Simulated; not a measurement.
# Ge_Ca in CaO (Fm-3m), charge +1, part 2 of 2

Wanted: the geometry of Ge_Ca at charge +1 in CaO (Fm-3m), and the states that it brings. We take a cell of 54 host atoms with 1 Ca taken out and 1 Ge put in.

Plane-wave PAW DFT, r2SCAN; relaxation and single points of a defect supercell at fixed charge in a uniform background.

So far. Step 2 (Geometry, r2SCAN): Among the atoms that came to bonding distance: O34–Ge51 1.90 Å (from 2.40); O46–Ge51 1.90 Å (from 2.40); O50–Ge51 1.90 Å (from 2.40).

### Step 3. Single point

Level of this step: plane-wave PAW DFT, r2SCAN; single point of a charged defect supercell on the structure relaxed with r2SCAN; PAW set soft_1.

Defect states can disperse in a cell of this size, so the energy is taken again at a 2×2×2 shifted mesh, on the relaxed structure. This run also reports how far each state near the gap is spread, and the spin density at the nuclei.

The sampling is now a 2×2×2 shifted mesh.

Contents of qp1_M1.point/input.yaml:

```yaml
crystal:
  checkpoint: "../qp1_M1.relax.run"
  host: checkpoint
total_charge: 1
basis:
  ecutwfc: 500
  xc_grid: 2
hamiltonian:
  xc: r2scan
  pseudopotentials: { kind: paw, paw: { folder: soft_1 } }
kpoints:
  mp_grid: { grid: [2, 2, 2], shift: [0.5, 0.5, 0.5] }
magnetization:
  spin_polarized: true
  initial_magnetization: 1
  spin_locking: { lock_magnetization: hard }
scf:
  occupations: { method: fermi_dirac, width: 0.01 }
  max_iter: 80
output:
  forces: true
  eigenvalues: true
  charged_corrections:
    epsilon: 3.85
    static_epsilon: 16.67
    defect_position: [0.666667, 0.666667, 0.333333]
  eigenstates: { localisation: true }
  populations: true
  efg: {}
checkpoint:
  read: "../qp1_M1.relax.run"
  write: "../qp1_M1.point.run"
  compress: false
  write_wavefunctions: false
  write_every: 100000
```

Launch:

```sh
$ dft run input.yaml --threads 4 --pin off --max-ram 15073MiB --backend cpu --events-out ev --progress --plain --runs-dir out
```

Numbers of over 12 decimals in the logs are rounded to 6 here.

Log:

```text
[...]
crystal.checkpoint: the structure is that of <dir>, a `relax` run, at its step 8: its result, under r2scan at a charge of 1 e; 54 atoms read, 0 with a starting moment; crystal.structure_sha256 for this input is
[...]
Crystal: 54 atoms, lattice volume = 744.345 Å³
Basis set: ecut = 500 eV, 18883 PW (Γ), exchange–correlation on 150×150×150 points (8 copies of the dense FFT grid, shifted against one another)
Bands: 272, of which v1, the nominal top of the filled ones, is band 218 counted from 1 (217 counted from 0)
Symmetry: 1 space group operations
[...]
k-points: 4 of 8 (time reversal used)
[...]
Stability of the state it starts from, as read at its close in the collinear treatment: not read, because the mixer in use, unlike msr1, does not test its closes by its own steps (another_mixer); its run was given moments
Starting moments: Σ|m| = 1 μB on 54 of 54 sites; this step starts from the density that it was given
[...]
SCF iter   8: F=-67125.951980 eV  HF=-67125.951980 eV  |F-HF|=4.53e-9  |Δ(HF+E_count)|=   6.30e-9  Δρ=7.18e-7 (↑7.18e-7 ↓6.70e-7)  dr2=9.73e-9  dr2_τ=2.09e-10  dr2_m=4.39e-10  M=1.000 μB ∫|m|=1.212 μB  ethr=1.69e-11  ⟨swp⟩=3.0  Hψ=5128  notcnv=0
SCF 1 converged in 8 iterations: F = -67125.951980 eV  dr2 = 9.73e-9
[...]
this state was not tested for a lower state beside it, because the mixer in use, unlike msr1, does not test its closes by its own steps (another_mixer; see scf.mixing.algorithm and scf.lower_state_search)
SCF converged after 8 iterations
Magnetization: 1.0000 μB (218.0000 up, 217.0000 down)
Absolute magnetization: 1.1678 μB (∫|ρ↑−ρ↓|, with the PAW one-centre terms)
[...]
Per-site moments (μB) at R_I (Å): [(0.00170864, 0.961325), (0.00117821, 0.976691), (-4.3761095074043456e-5, 0.986795), [... 51 left out ...]
Free energy (F): -67125.951980 eV
[...]
Internal energy: -67125.951980 eV  (E = F + TS)
E sigma→0 (E₀):  -67125.951980 eV
Fermi energy:    9.388724 (↑ 10.413731, ↓ 8.624036) eV
[...]
--- Forces (eV/Å), atoms counted from 1 ---
  atom   1  Ca     0.00127309     0.00132983    -0.01566231
  atom   2  O     -0.00139275    -0.00139449    -0.00025067
  [... 25 atoms left out ...]
  atom  28  O      0.00526763     0.00527573    -0.00792207
  [... 3 atoms left out ...]
  atom  32  O      0.00526786    -0.00683917     0.00470169
  atom  33  Ca     0.00143368    -0.00517628    -0.00551035
  atom  34  O      0.04467451     0.00682677     0.00623051
  [... 9 atoms left out ...]
  atom  44  O     -0.00670541     0.00537205     0.00470150
  atom  45  Ca    -0.00575121     0.00174740    -0.00595356
  atom  46  O      0.00686587     0.04453035     0.00620585
  [... 2 atoms left out ...]
  atom  49  Ca    -0.00568999    -0.00537028     0.00132057
  atom  50  O      0.00675938     0.00692199     0.04419410
  atom  51  Ge    -0.01630492    -0.01553446    -0.01528123
  [... 3 atoms left out ...]
  max |Σ_I F_I| component: 1.88e-2 eV/Å
--- PAW observables at the nuclei: V_zz in 10²¹ V/m², potentials from the cell's mean, atoms counted from 1 ---
  [... 54 lines on atoms farther from the defect left out ...]
  atom  28  O  V_zz =    +2.326927   η = 0.0140   by run symmetry: allowed
            electrostatic potential = -624.913819 V   contact ρ = 2155.884362 e/Å³   contact ρ_s (e/Å³): all electrons +0.496113, valence +0.645674
  [... 6 lines on atoms farther from the defect left out ...]
  atom  32  O  V_zz =    +2.325799   η = 0.0142   by run symmetry: allowed
[...]
atom  33  Ca V_zz =    +0.875877   η = 0.4968   by run symmetry: allowed
[...]
atom  34  O  V_zz =    +8.248719   η = 0.0273   by run symmetry: allowed
[...]
atom  44  O  V_zz =    +2.322758   η = 0.0142   by run symmetry: allowed
[...]
atom  45  Ca V_zz =    +0.876209   η = 0.4941   by run symmetry: allowed
[...]
atom  46  O  V_zz =    +8.249302   η = 0.0273   by run symmetry: allowed
[...]
atom  49  Ca V_zz =    +0.877960   η = 0.4946   by run symmetry: allowed
[...]
atom  50  O  V_zz =    +8.248697   η = 0.0273   by run symmetry: allowed
[...]
atom  51  Ge V_zz =    -4.441163   η = 0.0013   by run symmetry: allowed
[...]
--- Charged-cell corrections in eV (Makov–Payne, q = +1.000 e, ε = 3.850 of the electrons, 16.670 with the ions) ---
[...]
E_corr1          = +0.595995  (monopole, q²α_M/2εL)
  F Makov-Payne    = n/a  (the rows are of the electrons' constant alone; dft place-levels tells what screens the charge)
[...]
--- Band table (eV; the first three rows and the last of 8) ---
[...]
[... further k-points left out ...]
--- Löwdin populations: 54 sites ---
  site symbol       q [e]    m [muB]
     0     Ca      8.3281     0.0020
     1      O      7.3630     0.0013
  [... 25 atoms left out ...]
    27      O      7.2849     0.0911
  [... 3 atoms left out ...]
    31      O      7.2849     0.0911
    32     Ca      8.3313    -0.0009
    33      O      7.0757     0.0843
  [... 9 atoms left out ...]
    43      O      7.2850     0.0910
    44     Ca      8.3313    -0.0009
    45      O      7.0757     0.0843
  [... 2 atoms left out ...]
    48     Ca      8.3313    -0.0009
    49      O      7.0757     0.0843
    50     Ge     13.1362     0.4264
  [... 3 atoms left out ...]
  spilling = 0.017369 (of n_electrons = 435.000000)
```

Elapsed: 3.5 min, on 4 threads of Arm Neoverse V2, shared host; peak memory 5.3 GiB; 13 min of CPU time.

Under r2SCAN at a 2×2×2 shifted mesh the largest force component on this structure is 0.04 eV/Å.

States next to the filling edge at the first k-point, on the run's own zero (eigenstates.tsv). The participation number counts the atoms that a state is spread over, of 54; bands count from 0.

```tsv
spin	band	energy (eV)	occupation	participation	largest share on	share
down	211	7.079	1.00	21.4	O40	0.06
down	212	7.110	1.00	11.4	O28	0.25
down	213	7.110	1.00	11.3	O32	0.20
down	214	7.190	1.00	22.9	O26	0.09
down	215	7.343	1.00	25.9	O26	0.06
down	216	7.343	1.00	25.9	O26	0.06
down	217	9.898	0.00	5.8	Ge51	0.36
down	218	12.193	0.00	44.0	Ca1	0.04
down	219	12.193	0.00	44.0	Ca23	0.04
down	220	12.207	0.00	44.5	Ca25	0.03
down	221	12.623	0.00	42.5	Ca1	0.04
up	212	7.060	1.00	22.8	O52	0.08
up	213	7.066	1.00	20.9	O40	0.06
up	214	7.177	1.00	22.0	O26	0.09
up	215	7.320	1.00	24.3	O26	0.07
up	216	7.320	1.00	24.3	O26	0.07
up	217	8.825	1.00	6.2	Ge51	0.32
up	218	12.190	0.00	44.0	Ca1	0.04
up	219	12.190	0.00	44.0	Ca23	0.04
up	220	12.204	0.00	44.5	Ca1	0.03
up	221	12.617	0.00	42.6	Ca1	0.04
up	222	12.667	0.00	41.3	Ca1	0.05
```

Under r2SCAN at the first k-point of a 2×2×2 shifted mesh, the highest filled state is spin up, spread over 6 of 54 atoms, and the lowest empty one, 1.07 eV above it, is spin down, spread over 6 of 54 atoms.

Löwdin populations of the atoms near the centre, and their excess over far atoms of the same element, which can also hold differences between inequivalent host sites (the log counts sites from 0):

```tsv
atom	distance from the centre (Å)	electrons	excess
Ge51	0.36	13.136	-
O50	2.09	7.076	-0.286
O34	2.10	7.076	-0.286
O46	2.10	7.076	-0.286
O32	2.51	7.285	-0.077
O44	2.52	7.285	-0.077
O28	2.52	7.285	-0.077
Ca49	3.31	8.331	-0.002
```

The largest moments in the atoms' spheres: Ge51 0.15, O32 0.09, O28 0.09, O44 0.09, O50 0.08, O46 0.08 μB.

Isotropic hyperfine couplings from the contact spin densities (Fermi contact term with core polarisation, no dipolar part), the largest:

```tsv
atom	isotope	distance from the centre (Å)	contact spin density (e/Å³)	A (MHz)
Ge51	73Ge	0.36	38.1	-882.1
O50	17O	2.09	0.522	-46.9
O46	17O	2.10	0.522	-46.9
O34	17O	2.10	0.522	-46.9
O28	17O	2.52	0.496	-44.6
O32	17O	2.51	0.496	-44.5
O44	17O	2.52	0.496	-44.5
Ca19	43Ca	4.81	0.0996	-4.4
Ca7	43Ca	4.82	0.0995	-4.4
Ca29	43Ca	4.82	0.0993	-4.4
```

From the caveats of place-levels on the r2SCAN run of this state at a 2×2×2 shifted mesh, each cut to its opening words:

- charge +1 (1 μB): its alignment with the host at atomic sites is doubtful: the cell is too small to show whether the defect's potential has decayed: take a larger one
- charge +1 (1 μB): flagged: stability check not made

### Step 4. Results

```json
{
  "charge": "+1",
  "total moment": "1.00 μB, locked in the input",
  "energy gained in the first finished relaxation of this state as set up": "1.50 eV, from the randomly displaced start",
  "largest displacement from the ideal sites": "0.36 Å",
  "neighbours of Ge51": "O 1.90, O 1.90, O 1.90, O 2.74, O 2.74, O 2.74 Å",
  "move of Ge51 off its site": "0.36 Å",
  "highest filled state at the first k-point": "spin up, spread over 6 of 54 atoms",
  "lowest empty state at the first k-point": "1.07 eV above it, spin down, spread over 6 of 54 atoms",
  "largest moment in an atom's sphere": "0.15 μB on Ge51",
  "largest contact hyperfine coupling": "-882 MHz (73Ge, Ge51)"
}
```

**Reading.** At charge +1 the cell relaxes by 1.50 eV from its start (a figure that depends in part on that start) in its first finished relaxation; after the last one (r2SCAN) atoms stand up to 0.36 Å from the ideal sites; at the first k-point the highest filled state is spread over 6 of 54 atoms and the lowest empty one lies 1.07 eV above it. place-levels (r2SCAN) holds charge +1 at 1 μB, and puts (+2/+1) at 2.16 eV (no change of the lowest state) and (+1/0) at 1.74 eV (no change of the lowest state) above the valence top, with a gap of 4.20 eV. The energy fell by 1.504 eV from the randomly displaced start; against the sites as typed, Ge51 ends farthest off, by 0.36 Å, once the mean shift is taken out. Against a neutral run at the same places, place-levels reads the difference in charge as narrow (1.24 Å where it is widest against the cell, wide from 1.44 Å); the carrier so read can be that of either run. Limits: r2SCAN makes the gap too small and tends to spread out bound carriers.

[Logs are printed without paths, hosts, clocks, repeated set-up lines and the standing remarks that a program may print on its own settings, such as how far it seeks lower states.]

[Hosts, paths, dates, database ids (printed as entryN), source tags and the programs' standing remarks are cut or masked in the printed files.]

[A defect's name tells the site on which it was built; relaxed atoms can leave that site.]

[For some hosts the program warned that the k-mesh of the response run may be too coarse for force constants and the static dielectric constant; such warnings are not shown here.]
